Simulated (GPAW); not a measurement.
# How ZrSe2 absorbs and reflects light

Aim: the dielectric function of ZrSe2, and the optical constants that follow from it. The cell comes from an older database entry, whose edges can differ from later determinations, mostly by under a per cent.

Main program and level: GPAW 26.7.0; DFT, PBE, plane-wave PAW (GPAW data sets), scalar-relativistic, RPA, optical limit.

Most raw output is cut from this account.

The database entry behind the starting cell differs from later determinations by our own check (c about 0.8 % long), so it need not match the best structure at ambient conditions.

**1. Starting point**

It takes space group P-3m1 (No. 164, trigonal). Conventional cell: a = 3.798 Å, b = 3.798 Å, c = 6.192 Å, α = 90.00°, β = 90.00°, γ = 120.00°. Nearest to Zr lie 6 Se at 2.68 Å. Nearest to Se lie 3 Zr at 2.68 Å. Farther neighbours and most contacts between anions are not listed.

**2. Ground state**

First the ground state: is it a metal or has it a gap?

This step: DFT, PBE, plane-wave PAW (GPAW data sets), scalar-relativistic, ground state (GPAW 26.7.0).

Input file gs.py:

```python
from ase import Atoms
from ase.dft.bandgap import bandgap
from gpaw import GPAW, PW, FermiDirac

atoms = Atoms(['Zr', 'Se', 'Se'],
              cell=[[3.798000000000, 0.000000000000, 0.000000000000],
                    [-1.899000000000, 3.289164483600, 0.000000000000],
                    [0.000000000000, 0.000000000000, 6.192000000000]],
              scaled_positions=[[0.000000000000, 0.000000000000, 0.000000000000],
                                [0.666666666700, 0.333333333300, 0.750000000000],
                                [0.333333333300, 0.666666666700, 0.250000000000]],
              pbc=[True, True, True])
atoms.calc = GPAW(mode=PW(500), xc='PBE', kpts={'size': (9, 9, 4), 'gamma': True},
                  occupations=FermiDirac(0.05), maxiter=150, txt='gs.txt')
print('energy (eV)', atoms.get_potential_energy())
print('Fermi level (eV)', atoms.calc.get_fermi_level())
print('valence electrons', atoms.calc.get_number_of_electrons())
print('gap (eV)', bandgap(atoms.calc, output=None)[0])
print('direct gap (eV)', bandgap(atoms.calc, direct=True, output=None)[0])
atoms.calc.write('gs.gpw')
```

Started as:

```bash
OMP_NUM_THREADS=1 python gs.py
```

It took 19 s on 1 thread of Arm Neoverse V2, shared host; peak memory 0.18 GiB.

Numbers from this step:

| Property | Result |
| --- | --- |
| energy | -18.44 eV |
| Fermi energy | 5.817 eV |
| gap on the k-mesh | 0.4128 eV |
| direct gap on the mesh | 1.054 eV |
| electrons | 24 |

There is a gap, 0.41 eV on this mesh (points off the mesh can give less), so no carriers' term is needed.

**3. Bands for the response**

The response needs many more empty bands than the density does.

This step: DFT, PBE, plane-wave PAW (GPAW data sets), scalar-relativistic, bands at fixed density (GPAW 26.7.0).

Input file nscf.py:

```python
from ase.dft.bandgap import bandgap
from gpaw import GPAW, FermiDirac

calc = GPAW('gs.gpw').fixed_density(kpts={'size': (9, 9, 5), 'gamma': True}, nbands=54, convergence={'bands': 48},
                                    occupations=FermiDirac(0.001), txt='nscf.txt')
print('gap (eV)', bandgap(calc, output=None)[0])
print('direct gap (eV)', bandgap(calc, direct=True, output=None)[0])
print('top band over the Fermi level (eV)', min(calc.get_eigenvalues(kpt=k)[47] for k in range(len(calc.get_ibz_k_points()))) - calc.get_fermi_level())
calc.write('full.gpw', mode='all')
```

Started as:

```bash
OMP_NUM_THREADS=1 python nscf.py
```

Run time: 80 s. Hardware: 1 thread; peak memory 0.26 GiB.

This step gave:

- gap on the k-mesh: 0.4089 eV

**4. Dielectric function, RPA**

Transitions between filled and empty bands, summed over the zone, give the optical response, so mesh, band count and broadening shape it.

The induced potential is part of this response.

This step: DFT, PBE, plane-wave PAW (GPAW data sets), scalar-relativistic, RPA, optical limit (GPAW 26.7.0).

Input file df.py:

```python
from gpaw.response.df import DielectricFunction

df = DielectricFunction('full.gpw', frequencies={'type': 'nonlinear', 'domega0': 0.03, 'omega2': 8},
                        ecut=50,
                        eta=0.15,
                        nbands=48,
                        txt='df.txt')
for direction in ['x', 'z']:
    df.get_dielectric_function(xc='RPA', direction=direction, filename=f'df_{direction}.csv')
```

Started as:

```bash
OMP_NUM_THREADS=1 python df.py
```

Elapsed: 12 s, on 1 thread; peak memory 0.34 GiB.

Read-outs, printed or worked out from the files:

| Property | Result |
| --- | --- |
| electronic dielectric constant ε∞, mean over x, y and z (by symmetry where fewer were run) | 12.54 |

Some rows of df_x.csv (energy; Re and Im without local fields; Re and Im with them):

```text
0.000000, 16.883908, 0.000000, 15.579201, 0.000000
0.429336, 17.678742, 0.636352, 16.286891, 0.565129
0.878195, 21.289290, 2.869398, 19.482958, 2.516242
1.347938, 21.309262, 10.798534, 19.570853, 9.324275
1.840057, 7.097809, 23.983728, 8.370059, 22.148269
2.356191, 0.731024, 7.314682, 0.654766, 7.023744
2.898142, 3.248180, 6.956973, 3.280622, 7.050028
3.467895, 6.340754, 5.855264, 5.633032, 5.584116
4.067647, 5.528698, 7.781786, 4.943213, 7.207440
4.699832, 3.096600, 9.162472, 3.130691, 8.328727
5.367152, -0.636950, 9.189621, -0.227618, 8.969171
6.072622, -1.942592, 6.324632, -1.851150, 6.467793
6.819608, -1.219216, 4.421428, -1.454429, 4.304919
7.611886, -0.311143, 3.489170, -0.598489, 3.316036
8.453705, 0.375283, 3.889063, -0.056861, 3.470823
9.349861, -0.801346, 3.276102, -1.046421, 2.770560
10.305790, -0.806571, 2.303358, -0.954979, 1.717691
11.327680, -0.236803, 2.468003, -0.101872, 1.561916
12.422601, -0.835672, 2.387938, -0.104661, 1.781584
13.598673, -0.759978, 1.600658, -0.167277, 1.321260
```

Sum at mesh points, not converged in k; values under the direct gap are tails of Lorentzian lines. Im ε against photon energy; read off at these points:

```csv
photon energy (eV),E ∥ x,E ∥ z
0.00,0,0
0.50,0.704,0.135
1.00,4.54,0.646
1.50,13.9,2.99
1.77,22.3,4.36
1.84,22.1,4.63
2.00,20.5,4.26
2.50,6.83,1.92
3.00,6.59,2.54
3.50,5.82,1.63
4.00,7.28,2.32
4.50,8.76,3.14
5.00,9.16,2.94
5.17,10.3,2.93
5.50,8.29,3.24
6.00,6.95,3.41
6.50,4.94,4.00
7.00,3.84,4.31
7.50,3.40,5.29
8.00,3.20,4.82
8.50,3.58,5.25
9.00,3.19,6.50
9.50,2.65,4.83
10.00,2.18,3.17
10.50,1.54,2.58
11.00,1.50,2.08
11.50,1.60,1.94
12.00,1.67,2.00
12.50,1.80,1.84
13.00,1.45,2.04
13.50,1.28,2.11
```

Sum at mesh points, not converged in k. The reflectivity at normal incidence by photon energy; read off at these points:

```csv
photon energy (eV),E ∥ x (%),E ∥ z (%)
0.000,35.5,19.0
0.250,35.8,19.1
0.500,36.7,19.5
0.750,38.5,20.3
1.000,41.8,21.8
1.250,42.3,23.6
1.500,46.4,22.9
1.750,50.6,24.5
2.000,53.2,21.5
2.095,54.0,18.6
2.250,45.1,14.0
2.500,30.5,15.1
2.750,29.1,16.4
3.000,29.5,16.0
3.250,22.0,13.6
3.500,26.9,15.1
3.750,28.1,16.3
4.000,30.3,17.9
4.250,31.1,18.9
4.500,34.2,18.7
4.750,33.2,18.4
5.000,35.7,17.2
5.250,41.0,17.7
5.500,39.8,18.5
5.750,40.1,18.7
6.000,42.4,18.8
6.250,40.6,20.9
6.500,41.7,20.2
6.750,38.0,19.3
7.000,37.4,21.8
7.250,32.4,24.2
7.500,31.0,24.9
7.750,29.3,25.1
8.000,27.8,24.4
8.250,25.8,21.8
8.500,27.0,25.3
8.750,32.0,27.7
9.000,31.3,33.2
9.250,34.1,35.2
9.500,32.9,35.7
9.750,33.3,37.2
9.820,34.8,37.3
10.000,36.4,36.1
10.165,36.5,33.7
10.250,36.0,32.1
10.500,32.9,27.4
10.750,26.6,29.4
11.000,21.7,27.8
11.250,20.5,23.3
11.500,19.5,21.3
11.750,19.4,19.4
12.000,19.2,20.3
12.250,19.7,19.1
12.500,21.2,16.2
12.750,25.3,17.8
12.916,26.4,19.9
13.000,25.8,19.9
13.250,24.4,19.2
13.500,21.5,22.7
13.750,22.7,24.5
```

The loss function −Im 1/ε at q → 0 has structure finer than the step of the table below, so its rows give means over 0.5 eV, whole bins alone (the curve runs from 0 to 14.0 eV). Peaks (eV: height): E ∥ x 10.88: 0.670; E ∥ z 2.13: 0.147, 12.34: 0.569.

Sum at mesh points, not converged in k; values under the direct gap are tails of Lorentzian lines. The loss function −Im 1/ε at q → 0 by energy loss; means over each step:

```csv
energy loss (eV),E ∥ x,E ∥ z
0.5,0.00267,0.00318
1.0,0.0113,0.0133
1.5,0.0238,0.0482
2.0,0.0557,0.114
2.5,0.128,0.0873
3.0,0.130,0.0965
3.5,0.0957,0.0687
4.0,0.0908,0.0705
4.5,0.0949,0.0962
5.0,0.0983,0.111
5.5,0.118,0.109
6.0,0.140,0.113
6.5,0.179,0.131
7.0,0.235,0.120
7.5,0.284,0.144
8.0,0.309,0.177
8.5,0.283,0.161
9.0,0.290,0.158
9.5,0.328,0.201
10.0,0.363,0.277
10.5,0.527,0.366
11.0,0.653,0.442
11.5,0.623,0.515
12.0,0.594,0.516
12.5,0.552,0.526
13.0,0.630,0.482
13.5,0.741,0.470
```

Sum at mesh points, not converged in k; values under the direct gap are tails of Lorentzian lines. Im ε, E ∥ x against photon energy; read off at these points:

```csv
photon energy (eV),without local fields,with local fields
0.00,0,0
0.50,0.793,0.704
1.00,5.20,4.54
1.50,16.3,13.9
1.73,24.8,22.2
1.77,24.7,22.3
2.00,21.0,20.5
2.50,7.18,6.83
3.00,6.34,6.59
3.50,6.12,5.82
4.00,7.85,7.28
4.50,9.78,8.76
5.00,10.0,9.16
5.17,11.0,10.3
5.50,8.54,8.29
6.00,6.84,6.95
6.50,4.93,4.94
7.00,3.97,3.84
7.50,3.58,3.40
8.00,3.43,3.20
8.50,4.03,3.58
9.00,3.73,3.19
9.50,3.22,2.65
10.00,2.75,2.18
10.50,2.16,1.54
11.00,2.33,1.50
11.50,2.48,1.60
12.00,2.48,1.67
12.50,2.34,1.80
13.00,1.69,1.45
13.50,1.57,1.28
```

Optical constants at common wavelengths, from n + ik = √ε:

```csv
wavelength (nm),n x,k x,R (%) x,1/α x,n z,k z,R (%) z,1/α z
1550,4.32,0.213,39.1,577 nm,2.66,0.059,20.5,2.1 µm
1064,4.59,0.950,42.9,89 nm,2.83,0.244,23.2,347 nm
800,4.86,1.676,47.7,38 nm,2.70,0.555,22.9,115 nm
532,1.92,1.893,36.6,22 nm,2.07,0.484,14.3,87 nm
450,2.35,1.430,29.1,25 nm,2.24,0.480,16.4,75 nm
308,2.63,1.383,30.3,18 nm,2.34,0.505,17.9,49 nm
248,2.54,1.806,35.7,11 nm,2.15,0.684,17.2,29 nm
```

Below the direct gap, k and the depth come from the tails of the Lorentzian lines, not from transitions.

Rows near the edge hang on the gap, which this functional as a rule makes too small, and phonon-assisted absorption is left out.

**5. Results**

```
electronic dielectric constant ε∞, mean over x, y and z (by symmetry where fewer were run) (RPA) : 12.5
```

What this shows: At this level (PBE, RPA) ZrSe2 has a mean ε∞ = 12.5 and n = 4.32 at 1550 nm (E ∥ x). On the mesh the gap is 0.41 eV and the least direct gap 1.05 eV, so on this mesh the band edges lie at different points. Local fields change the static value along x from 16.88 to 15.58 (-8 %). The static values by axis are 15.58 (x), 6.47 (z). Excitons and phonon-assisted transitions are missing; PBE gaps are as a rule too small, which pulls the onset down and ε∞ up. In this version of GPAW the matrix elements of the optical limit are incomplete, which can lower ε − 1 by up to a tenth where first-row anions or d states rule, and shift it by more in d metals. The sum runs over mesh points 0.21 Å⁻¹ apart with no interpolation, so peaks are partly noise of the mesh; over so small a direct gap single mesh points weigh heavily, so ε∞, n and their changes from run to run can be far off.

[Machine, clock and banner lines and Python warnings are left out of the logs.]

[Logs are printed without paths, hosts, clocks, repeated set-up lines and the standing remarks that a program may print on its own settings, such as how far it seeks lower states.]

[Hosts, paths, dates, database ids (printed as entryN), source tags and the programs' standing remarks are cut or masked in the printed files.]
